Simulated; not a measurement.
```cif
data_ir
_symmetry_space_group_name_H-M 'Fm-3m'
_symmetry_Int_Tables_number 225
_cell_length_a 3.8295
_cell_length_b 3.8295
_cell_length_c 3.8295
_cell_angle_alpha 90.000
_cell_angle_beta 90.000
_cell_angle_gamma 90.000
_cell_volume 56.16
loop_
_atom_site_label
_atom_site_type_symbol
_atom_site_symmetry_multiplicity
_atom_site_Wyckoff_symbol
_atom_site_fract_x
_atom_site_fract_y
_atom_site_fract_z
_atom_site_occupancy
Ir1 Ir 4 a 0.00000 0.00000 0.00000 1
_calc_subject 'Ir (Fm-3m, 1 atom in the cell): phonons and vibrational spectra'
_calc_method 'DFT PBEsol, scalar-relativistic, plane waves, PAW; PAW set soft_1'
_calc_program 'unnamed code'
_calc_settings 'cutoff 420 eV, 20×20×20 k-mesh, 4×4×4 q-mesh, Methfessel-Paxton occupations, smearing width 0.2 eV, PAW set soft 1'
_calc_cost '1 run, 2.1 min in all on 4 threads of Arm Neoverse V2, shared host (the runs of this entry)'
_calc_notes 'The database entry behind the starting cell differs from later determinations by our own check (0.1 to 0.3 % short, probably kX units). With no gap, or one that is small against the smearing, the frequencies hang on the k mesh and the smearing, most of all near Kohn anomalies. Spin-orbit coupling is left out, which can matter for the heavy elements here. The PAW files were made for PBE and serve the other functionals too. These are harmonic frequencies at zero temperature: anharmonic shifts, linewidths and thermal expansion are left out.'
_calc_space_group_within_0p01_a 'Fm-3m'
_calc_volume_per_atom '14.0 Å³'
_calc_electronic_character 'no gap on this mesh'
_calc_lowest_mode_on_the_q_mesh_acoustic_modes_at_gamma_apart '88.5 cm⁻¹'
_calc_highest_frequency_on_the_path_or_at_a_solved_wavevector '204 cm⁻¹'
_calc_zero_point_energy_per_atom '27.9 meV'
_calc_heat_capacity_at_300_k '23.8 J/(mol atoms K)'
_calc_vibrational_entropy_at_300_k '34.4 J/(mol atoms K)'
_calc_debye_temperature_second_moment '286 K'
_calc_imaginary_modes_on_the_4x4x4_q_mesh 'none'
```

[Logs are printed without paths, hosts, clocks, repeated set-up lines and the standing remarks that a program may print on its own settings, such as how far it seeks lower states.]

[Hosts, paths, dates, database ids (printed as entryN), source tags and the programs' standing remarks are cut or masked in the printed files.]
